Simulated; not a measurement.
# Magnetic state of SmClO from several starts, part 2 of 2

Wanted: the moments of SmClO and the energy of each order that was tried.

Plane-wave spin-polarised DFT; first run at PBE with U = 6 eV on Sm f; each input names its own settings.

So far. Step 6 (Start 5: antiferro q=(0,1/2,0) +−+−): The run ends antiferromagnetic, with moments up to 4.86 μB. Step 7 (Run 6 (antiferro q=(0,0,1/2) +−+−)): The run ends antiferromagnetic, with moments up to 4.86 μB, 0.120 meV an atom above the first run in free energy.

The database entry behind the starting cell differs from later determinations by our own check (rounded inner coordinates), so it need not match the best structure at ambient conditions.

In doubt: a part-filled 4f shell, where there is one, can sit in one of many states (step 8), so energies may not be the lowest and differences between runs may mislead; derivatives with an open 4f shell can jump between states (in some of the runs), which bears on exchange couplings and what follows from them.

### Step 8. Order 7, typed as ferro ++

An open shell under U can end in several orbital states, so this order is run again from the occupation matrices of the lowest run so far.

input.yaml

```yaml
crystal:
  lattice:
    - [3.982, 0.0, 0.0]
    - [0.0, 3.982, 0.0]
    - [0.0, 0.0, 6.721]
  atoms:
    - { symbol: Sm, position: [0.0, 0.5, 0.17], spin: 5.0 }
    - { symbol: Sm, position: [0.5, 0.0, 0.83], spin: 5.0 }
    - { symbol: Cl, position: [0.0, 0.5, 0.63] }
    - { symbol: Cl, position: [0.5, 0.0, 0.37] }
    - { symbol: O, position: [0.0, 0.0, 0.0] }
    - { symbol: O, position: [0.5, 0.5, 0.0] }
magnetization:
  spin_polarized: true
kpoints:
  mp_grid: { grid: [8, 8, 4] }
hamiltonian:
  xc: pbe
  hubbard:
    occupation_matrices:
      a0_more:
        matrix:
          - [0.4792, 0.0757, -0.0757, 0.0, 0.0418, 0.3333, 0.3333]
          - [0.0757, 0.9736, 0.0011, 0.0964, -0.0063, -0.0444, -0.0533]
          - [-0.0757, 0.0011, 0.9736, 0.0964, 0.0063, 0.0533, 0.0444]
          - [0.0, 0.0964, 0.0964, 0.0605, 0.0, -0.0423, 0.0423]
          - [0.0418, -0.0063, 0.0063, 0.0, 0.9916, -0.027, -0.027]
          - [0.3333, -0.0444, 0.0533, -0.0423, -0.027, 0.7774, -0.2134]
          - [0.3333, -0.0533, 0.0444, 0.0423, -0.027, -0.2134, 0.7774]
      a0_less:
        matrix:
          - [0.0103, -0.0001, 0.0001, 0.0, 0.0, -0.0005, -0.0005]
          - [-0.0001, 0.0057, 0.0, -0.0002, 0.0001, -0.0015, 0.0]
          - [0.0001, 0.0, 0.0057, -0.0002, -0.0001, 0.0, 0.0015]
          - [0.0, -0.0002, -0.0002, 0.0185, 0.0, -0.0001, 0.0001]
          - [0.0, 0.0001, -0.0001, 0.0, 0.0086, -0.0001, -0.0001]
          - [-0.0005, -0.0015, 0.0, -0.0001, -0.0001, 0.0109, 0.0003]
          - [-0.0005, 0.0, 0.0015, 0.0001, -0.0001, 0.0003, 0.0109]
      a1_more:
        matrix:
          - [0.4792, -0.0757, 0.0757, 0.0, 0.0418, -0.3333, -0.3333]
          - [-0.0757, 0.9736, 0.0011, -0.0964, 0.0063, -0.0444, -0.0533]
          - [0.0757, 0.0011, 0.9736, -0.0964, -0.0063, 0.0533, 0.0444]
          - [0.0, -0.0964, -0.0964, 0.0605, 0.0, 0.0423, -0.0423]
          - [0.0418, 0.0063, -0.0063, 0.0, 0.9916, 0.027, 0.027]
          - [-0.3333, -0.0444, 0.0533, 0.0423, 0.027, 0.7774, -0.2134]
          - [-0.3333, -0.0533, 0.0444, -0.0423, 0.027, -0.2134, 0.7774]
      a1_less:
        matrix:
          - [0.0103, 0.0001, -0.0001, 0.0, 0.0, 0.0005, 0.0005]
          - [0.0001, 0.0057, 0.0, 0.0002, -0.0001, -0.0015, 0.0]
          - [-0.0001, 0.0, 0.0057, 0.0002, 0.0001, 0.0, 0.0015]
          - [0.0, 0.0002, 0.0002, 0.0185, 0.0, 0.0001, -0.0001]
          - [0.0, -0.0001, 0.0001, 0.0, 0.0086, 0.0001, 0.0001]
          - [0.0005, -0.0015, 0.0, 0.0001, 0.0001, 0.0109, 0.0003]
          - [0.0005, 0.0, 0.0015, -0.0001, 0.0001, 0.0003, 0.0109]
    sites:
      - { site: 0, l: f, u_eff: 6.0, starting_ns: [{ spin: up, occupation_matrix: a0_more }, { spin: down, occupation_matrix: a0_less }] }
      - { site: 1, l: f, u_eff: 6.0, starting_ns: [{ spin: up, occupation_matrix: a1_more }, { spin: down, occupation_matrix: a1_less }] }
scf:
  occupations: { method: fermi_dirac, width: 0.05 }
  lower_state_search: "off"
checkpoint:
  write: ground.run
  compress: false
  write_wavefunctions: false
  write_every: 100000
```

Run with:

```sh
$ dft run input.yaml --threads 4 --pin off --max-ram 8192MiB --backend cpu --events-out ev --progress --plain --runs-dir out
```

Run time: 67 s. Hardware: 4 threads of Arm Neoverse V1, shared host; peak memory 0.75 GiB; 4.3 min of CPU time.

The run ends ferromagnetic, with moments up to 4.86 μB.

It ends on the same state as the earlier run of this order.

### Step 9. Energies of the orders

Lowest of the starts tried; no proof of the ground state. Ranking, by row:

| typed order | final state | order kept | energy over the lowest (meV an atom) | energy (meV a magnetic atom) | largest moment (μB) | net moment (μB a cell) | atoms |
| --- | --- | --- | --- | --- | --- | --- | --- |
| antiferro q=(1/2,1/2,0) +-+- | antiferromagnetic | yes | 0 | 0 | 4.864 | 0 | 12 |
| ferro ++ | ferromagnetic | yes | 0.149 | 0.446 | 4.863 | 10 | 6 |
| antiferro q=(0,1/2,0) +-+- | antiferromagnetic | yes | 0.158 | 0.473 | 4.864 | 0 | 12 |
| antiferro q=(0,0,1/2) +--+ | antiferromagnetic | yes | 0.219 | 0.656 | 4.863 | 0 | 12 |
| antiferro q=(0,0,1/2) +-+- | antiferromagnetic | yes | 0.269 | 0.806 | 4.862 | 0 | 12 |
| antiferro +- | antiferromagnetic | yes | 0.331 | 0.993 | 4.862 | 0 | 6 |

### Step 10. Do the couplings give these energies?

Couplings from a run on the lowest state (constrained moments), the nearest shells, then any above a tenth of the largest J:

| pair | distance (Å) | mean J (meV) | range within the shell (meV) |
| --- | --- | --- | --- |
| Sm–Sm | 3.63 | 0.0441 | 0.20 |
| Sm–Sm | 3.98 | -0.0563 | 0 |
| Sm–Sm | 5.25 | 0.0241 | 0.010 |
| Sm–Sm | 5.63 | -0.00267 | 0 |
| Sm–Sm | 6.70 | 4.4e-4 | 0 |
| Sm–Sm | 6.72 | 0.00901 | 0 |
| Sm–Sm | 7.70 | 3.6e-4 | 0 |
| Sm–Sm | 7.81 | -0.00183 | 0 |

With E = −Σ J e·e over ordered pairs, summed pair by pair out to 10.99 Å, the orders cost (meV a magnetic atom):

| typed order | self-consistent | from the couplings |
| --- | --- | --- |
| antiferro q=(1/2,1/2,0) +-+- | 0.0 | 0.0 |
| ferro ++ | 0.4 | 0.6 |
| antiferro q=(0,1/2,0) +-+- | 0.5 | 0.6 |
| antiferro q=(0,0,1/2) +--+ | 0.7 | 0.8 |
| antiferro q=(0,0,1/2) +-+- | 0.8 | 1.0 |
| antiferro +- | 1.0 | 1.2 |

### Step 11. Outcome

```yaml
lowest_state_found: antiferromagnetic (typed antiferro q=(1/2,1/2,0) +−+−)
largest_site_moment_in_that_state: 4.86 μB
net_moment_a_cell_in_that_state: 0 μB
next_state: ferromagnetic, 0.446 meV a magnetic atom higher
```

In words: Of the runs that finished, the antiferromagnetic state from the start «antiferro q=(1/2,1/2,0) +−+−» lies lowest, with moments up to 4.86 μB, 0.45 meV a magnetic atom below the next, a ferromagnetic state. The two lowest states lie so close that the mesh, the functional or spin–orbit coupling could swap them. The moments on Sm change by no more than 1 % between the orders, so they keep their size. The couplings rank the orders as the self-consistent runs do; the largest miss is 0.174 meV, on an order at 0.993 meV.

To bear in mind: Only 6 distinct collinear end states were compared; further patterns, canted and longer-period orders are not in the ranking. The cell is a database entry; whether it is the phase that this substance takes at low temperature was not checked, so the results belong to this structure alone. The program's own search for lower states was off in the run that this rests on. Compounds of Ce, Sm and Yb can be of mixed valence; a U then imposes a local moment that the real crystal need not have. Open f shells have many stationary orbital fillings and no spin–orbit coupling acts here, so the state need not be the lowest and spin-only moments miss the orbital part.

[Logs and program files are shortened in this print: banners, set-up blocks, solver, clock and traceback lines can be left out without a mark of their own.]

[Logs are printed without paths, hosts, clocks, repeated set-up lines and the standing remarks that a program may print on its own settings, such as how far it seeks lower states.]

[Hosts, paths, dates, database ids (printed as entryN), source tags and the programs' standing remarks are cut or masked in the printed files.]

[Where a cell is said to come from a database of computed structures, the database is the Materials Project.]
